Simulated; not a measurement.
# Mo_Al (0) in a 54-atom cell of AlN (F-43m), part 2 of 2

How does the lattice of AlN (F-43m) respond to Mo_Al at charge 0, and which states lie at the filling edge? The model is a cell of 54 host atoms with 1 Al taken out and 1 Mo put in.

Plane-wave PAW DFT, r2SCAN; relaxation and single points of a defect supercell.

So far: The starting structure; Relaxation, r2SCAN.

**2. Relaxation, r2SCAN (continued)**

Level of this step: plane-wave PAW DFT, r2SCAN; relaxation of all atoms of a defect supercell; PAW set soft_1.

Step by step:

| step | energy less that of the first step (eV) | largest force component (eV/Å) |
| --- | --- | --- |
| 1 | 0.0000 | 3.9069 |
| 2 | -2.2545 | 1.3148 |
| 3 | -2.8557 | 0.3571 |
| 4 | -2.9034 | 0.2094 |
| 5 | -2.8947 | 0.4006 |
| 6 | -2.9134 | 0.0694 |
| 7 | -2.9145 | 0.0190 |
| 8 | -2.9145 | 0.0191 |

Relaxation step 5 was tried and not accepted.

The atoms that moved most (Å, from the sites as typed, ahead of the random displacement, the mean shift of all atoms taken out):

```csv
atom,dx,dy,dz,length
Mo35,-0.132,-0.131,-0.131,0.228
N30,-0.075,0.115,-0.075,0.156
N18,0.115,-0.074,-0.074,0.156
N34,-0.074,-0.075,0.115,0.156
N36,0.050,0.050,0.050,0.087
Al25,0.015,0.042,-0.021,0.050
Al47,-0.021,0.042,0.016,0.050
Al51,-0.021,0.016,0.042,0.050
```

The largest force component ends at 0.0191 eV/Å, within the tolerance of 0.02 eV/Å. The energy fell by 2.91 eV, counted from the randomly displaced start.

Neighbours of Mo35 at the end:

```
atom  distance (Å)
 N30         1.983
 N34         1.984
 N18         1.985
 N36         2.207
Al33         2.906
Al17         2.906
Al29         2.906
Al51         3.143
Al47         3.143
Al21         3.144
Al25         3.144
Al13         3.145
 Al5         3.145
```

**3. Levels and charges at this geometry**

Defect states can disperse in a cell of this size, so the energy is taken again at a 2×2×2 shifted mesh, on the relaxed structure. This run also reports how far each state near the gap is spread, and the spin density at the nuclei.

The sampling is now a 2×2×2 shifted mesh.

q0_M3.point/input.yaml

```yaml
crystal:
  checkpoint: "../q0_M3.relax.run"
  host: checkpoint
basis:
  ecutwfc: 500
  xc_grid: 2
hamiltonian:
  xc: r2scan
  pseudopotentials: { kind: paw, paw: { folder: soft_1 } }
kpoints:
  mp_grid: { grid: [2, 2, 2], shift: [0.5, 0.5, 0.5] }
magnetization:
  spin_polarized: true
  initial_magnetization: 3
  spin_locking: { lock_magnetization: hard }
scf:
  occupations: { method: fermi_dirac, width: 0.01 }
  max_iter: 60
output:
  forces: true
  eigenvalues: true
  charged_corrections:
    epsilon: 4.64
    static_epsilon: 8.51
    defect_position: [0.333333, 0.666667, 0.666667]
  eigenstates: { localisation: true }
  populations: true
  efg: {}
checkpoint:
  read: "../q0_M3.relax.run"
  write: "../q0_M3.point.run"
  compress: false
  write_wavefunctions: false
  write_every: 100000
```

Command:

```console
$ dft run input.yaml --threads 4 --pin off --max-ram 7536MiB --backend cpu --events-out ev --progress --plain --runs-dir out
```

Numbers of over 12 decimals in the logs are rounded to 6 here.

The program printed:

```text
[...]
crystal.checkpoint: the structure is that of <dir>, a `relax` run, at its step 8: its result, under r2scan at a charge of 0 e; 54 atoms read, 1 with a starting moment; crystal.structure_sha256 for this input is
Mo: output.efg is read without spin–orbit coupling, which moves field gradients at and beside such atoms by some per cent and up to a factor of two; PAW files take it under magnetization.noncollinear and magnetization.spin_orbit
[...]
Crystal: 54 atoms, lattice volume = 563.102 Å³
Basis set: ecut = 500 eV, 14331 PW (Γ), exchange–correlation on 144×144×144 points (8 copies of the dense FFT grid, shifted against one another)
Bands: 169, of which v1, the nominal top of the filled ones, is band 114 counted from 1 (113 counted from 0)
Symmetry: 1 space group operations
[...]
k-points: 4 of 8 (time reversal used)
[...]
Stability of the state it starts from, as read at its close in the collinear treatment: not read, because the mixer in use, unlike msr1, does not test its closes by its own steps (another_mixer); its run was given moments
Starting moments: Σ|m| = 3 μB on 1 of 54 sites; this step starts from the density that it was given
[...]
SCF iter   9: F=-29489.393745 eV  HF=-29489.393745 eV  |F-HF|=4.06e-9  |Δ(HF+E_count)|=   9.76e-8  Δρ=2.56e-6 (↑2.53e-6 ↓2.56e-6)  dr2=8.56e-8  dr2_τ=1.20e-9  dr2_m=9.32e-10  M=3.000 μB ∫|m|=3.168 μB  ethr=4.41e-11  ⟨swp⟩=12.0  Hψ=6506  notcnv=0
SCF 1 converged in 9 iterations: F = -29489.393745 eV  dr2 = 8.56e-8
[...]
this state was not tested for a lower state beside it, because the mixer in use, unlike msr1, does not test its closes by its own steps (another_mixer; see scf.mixing.algorithm and scf.lower_state_search)
SCF converged after 9 iterations
Magnetization: 3.0000 μB (115.0000 up, 112.0000 down)
Absolute magnetization: 3.1723 μB (∫|ρ↑−ρ↓|, with the PAW one-centre terms)
[...]
Per-site moments (μB) at R_I (Å): [(0.00011614, 0.780154), (0.00079265, 0.777834), (0.000635462, 0.773614), [... 51 left out ...]
Free energy (F): -29489.393745 eV
[...]
Internal energy: -29489.393745 eV  (E = F + TS)
E sigma→0 (E₀):  -29489.393745 eV
Fermi energy:    10.319837 (↑ 10.319837, ↓ 8.976435) eV
[...]
--- Forces (eV/Å), atoms counted from 1 ---
  atom   1  Al     0.03324503     0.02977281     0.04831121
  atom   2  N     -0.03430579    -0.02419846    -0.03052741
  [... 14 atoms left out ...]
  atom  17  Al     0.05584061     0.00098363     0.00939353
  atom  18  N     -0.11659151     0.03140520     0.02624370
  [... 10 atoms left out ...]
  atom  29  Al     0.01125980     0.06191592     0.01618880
  atom  30  N      0.01326981    -0.09856322     0.01978045
  atom  31  Al     0.02616483     0.03165098     0.01041550
  [... 1 atom left out ...]
  atom  33  Al     0.00918925     0.00965915     0.06090417
  atom  34  N      0.01571124     0.01893883    -0.10154611
  atom  35  Mo     0.08704487     0.05457945     0.05543706
  atom  36  N     -0.07873423    -0.06823614    -0.07759564
  [... 16 atoms left out ...]
  atom  53  Al     0.01241713     0.02713206     0.02679184
  [... 1 atom left out ...]
  max |Σ_I F_I| component: 3.46e-2 eV/Å
--- PAW observables at the nuclei: V_zz in 10²¹ V/m², potentials from the cell's mean, atoms counted from 1 ---
  [... 32 lines on atoms farther from the defect left out ...]
  atom  17  Al V_zz =    +0.793590   η = 0.4097   by run symmetry: allowed
            electrostatic potential = -1231.263439 V   contact ρ = 10107.956893 e/Å³   contact ρ_s (e/Å³): all electrons +0.054913, valence +0.054497
  atom  18  N  V_zz =    -1.110063   η = 0.0853   by run symmetry: allowed
[...]
atom  29  Al V_zz =    +0.809252   η = 0.3996   by run symmetry: allowed
[...]
atom  30  N  V_zz =    -1.108841   η = 0.1048   by run symmetry: allowed
[...]
atom  31  Al V_zz =    -0.504520   η = 0.9533   by run symmetry: allowed
[...]
atom  33  Al V_zz =    +0.805714   η = 0.3966   by run symmetry: allowed
[...]
atom  34  N  V_zz =    -1.108443   η = 0.1058   by run symmetry: allowed
[...]
atom  35  Mo V_zz =   -15.502513   η = 0.0057   by run symmetry: allowed
[...]
atom  36  N  V_zz =    +0.257483   η = 0.0179   by run symmetry: allowed
[...]
atom  53  Al V_zz =    -0.499542   η = 0.9764   by run symmetry: allowed
[...]
--- Band table (eV; the first three rows and the last of 8) ---
[...]
[... further k-points left out ...]
--- Löwdin populations: 54 sites ---
  site symbol       q [e]    m [muB]
     0     Al      1.8869     0.0008
     1      N      6.0480     0.0011
  [... 14 atoms left out ...]
    16     Al      1.9320     0.0606
    17      N      5.9099     0.0310
  [... 10 atoms left out ...]
    28     Al      1.9318     0.0605
    29      N      5.9092     0.0310
    30     Al      1.9073     0.0100
  [... 1 atom left out ...]
    32     Al      1.9319     0.0606
    33      N      5.9092     0.0310
    34     Mo     12.9665     2.1951
    35      N      6.0188     0.1475
  [... 16 atoms left out ...]
    52     Al      1.9073     0.0100
  [... 1 atom left out ...]
  spilling = 0.007887 (of n_electrons = 227.000000)
```

Wall time 1.8 min (4 threads of Arm Neoverse V1, shared host); peak memory 3.1 GiB.

Under r2SCAN at a 2×2×2 shifted mesh the largest force component on this structure is 0.12 eV/Å, so it isn't at rest in these settings.

States next to the filling edge at the first k-point, on the run's own zero (eigenstates.tsv). The participation number counts the atoms that a state is spread over, of 54; bands count from 0.

| spin | band | energy (eV) | occupation | participation | largest share on | share |
| --- | --- | --- | --- | --- | --- | --- |
| down | 106 | 6.665 | 1.00 | 27.9 | N10 | 0.07 |
| down | 107 | 6.676 | 1.00 | 27.9 | N24 | 0.06 |
| down | 108 | 6.775 | 1.00 | 31.7 | N24 | 0.06 |
| down | 109 | 6.776 | 1.00 | 31.7 | N32 | 0.06 |
| down | 110 | 7.000 | 1.00 | 25.1 | N54 | 0.07 |
| down | 111 | 7.001 | 1.00 | 25.1 | N32 | 0.07 |
| down | 112 | 11.364 | 0.00 | 4.1 | Mo35 | 0.48 |
| down | 113 | 11.366 | 0.00 | 4.1 | Mo35 | 0.48 |
| down | 114 | 11.626 | 0.00 | 7.8 | Mo35 | 0.33 |
| down | 115 | 11.771 | 0.00 | 4.4 | Mo35 | 0.46 |
| down | 116 | 11.772 | 0.00 | 4.4 | Mo35 | 0.45 |
| up | 109 | 6.752 | 1.00 | 30.1 | N32 | 0.07 |
| up | 110 | 6.973 | 1.00 | 25.1 | N32 | 0.07 |
| up | 111 | 6.974 | 1.00 | 25.1 | N54 | 0.06 |
| up | 112 | 9.195 | 1.00 | 2.6 | Mo35 | 0.61 |
| up | 113 | 9.198 | 1.00 | 2.6 | Mo35 | 0.61 |
| up | 114 | 9.906 | 1.00 | 6.3 | Mo35 | 0.35 |
| up | 115 | 11.150 | 0.00 | 5.5 | Mo35 | 0.39 |
| up | 116 | 11.150 | 0.00 | 5.5 | Mo35 | 0.39 |
| up | 117 | 12.179 | 0.00 | 46.6 | Al9 | 0.04 |
| up | 118 | 12.380 | 0.00 | 51.3 | Al37 | 0.03 |
| up | 119 | 12.443 | 0.00 | 46.1 | Al9 | 0.04 |

Under r2SCAN at the first k-point of a 2×2×2 shifted mesh, the highest filled state is spin up, spread over 6 of 54 atoms, and the lowest empty one, 1.24 eV above it, is spin up, spread over 6 of 54 atoms.

Valence electrons by atom (Löwdin), nearest atoms first, with the excess over far atoms of the same element, which can also hold differences between inequivalent host sites (the log counts sites from 0):

```
atom  distance from the centre (Å)  electrons  excess
Mo35                          0.22     12.966       -
 N36                          1.99      6.019  -0.031
 N30                          2.04      5.909  -0.141
 N18                          2.04      5.910  -0.140
 N34                          2.05      5.909  -0.141
Al29                          3.08      1.932   0.044
Al17                          3.09      1.932   0.044
Al33                          3.09      1.932   0.044
```

The largest moments in the atoms' spheres: Mo35 1.17, N36 0.09, N34 0.03, N30 0.03, N18 0.03, N28 0.02 μB.

Isotropic hyperfine couplings from the contact spin densities (Fermi contact term with core polarisation, no dipolar part), the largest:

```csv
atom,isotope,distance from the centre (Å),contact spin density (e/Å³),A (MHz)
Mo35,95Mo,0.22,-1.80,26.0
N36,14N,1.99,0.529,8.4
Al51,27Al,3.14,0.113,6.5
Al47,27Al,3.13,0.113,6.5
Al5,27Al,3.14,0.112,6.5
Al25,27Al,3.13,0.112,6.5
Al13,27Al,3.13,0.112,6.5
Al21,27Al,3.14,0.112,6.5
Al23,27Al,3.10,0.101,5.8
Al53,27Al,3.10,0.101,5.8
```

From the caveats of place-levels on the r2SCAN run of this state at a 2×2×2 shifted mesh, each cut to its opening words:

- charge 0 (3 μB): its alignment with the host at atomic sites is doubtful: the mean over the far sites moves by +0.0878 eV from their farther parts to their nearer, more than [...]
- charge 0 (3 μB): flagged: stability check not made

**4. What came out**

```yaml
charge: 0
total_moment: 3.00 μB, locked in the input
energy_gained_in_the_first_finished_relaxation_of_this_state_as_set_up: 2.91 eV, from the randomly displaced start
largest_displacement_from_the_ideal_sites: 0.23 Å
neighbours_of_mo35: N 1.98, N 1.98, N 1.99, N 2.21, Al 2.91, Al 2.91, Al 2.91 Å
move_of_mo35_off_its_site: 0.23 Å
highest_filled_state_at_the_first_k_point: spin up, spread over 6 of 54 atoms
lowest_empty_state_at_the_first_k_point: 1.24 eV above it, spin up, spread over 6 of 54 atoms
largest_contact_hyperfine_coupling: 26 MHz (95Mo, Mo35)
```

What this shows: At charge 0 the cell relaxes by 2.91 eV from its start (a figure that depends in part on that start) in its first finished relaxation; after the last one (r2SCAN) atoms stand up to 0.23 Å from the ideal sites; at the first k-point the highest filled state is spread over 6 of 54 atoms and the lowest empty one lies 1.24 eV above it. place-levels (r2SCAN) holds charge 0 at 3 μB (lowest) and 1 μB (0.23 eV over the lowest), and puts (+1/0) at 3.11 eV and (0/−1) at 3.79 eV above the valence top, with a gap of 3.92 eV. The energy fell by 2.914 eV from the randomly displaced start; against the sites as typed, Mo35 ends farthest off, by 0.23 Å, once the mean shift is taken out. Keep in mind: r2SCAN makes the gap too small and tends to spread out bound carriers; force components of up to 0.12 eV/Å remain in a run at the final settings.

[Logs are printed without paths, hosts, clocks, repeated set-up lines and the standing remarks that a program may print on its own settings, such as how far it seeks lower states.]

[Hosts, paths, dates, database ids (printed as entryN), source tags and the programs' standing remarks are cut or masked in the printed files.]

[A defect's name tells the site on which it was built; relaxed atoms can leave that site.]

[For some hosts the program warned that the k-mesh of the response run may be too coarse for force constants and the static dielectric constant; such warnings are not shown here.]
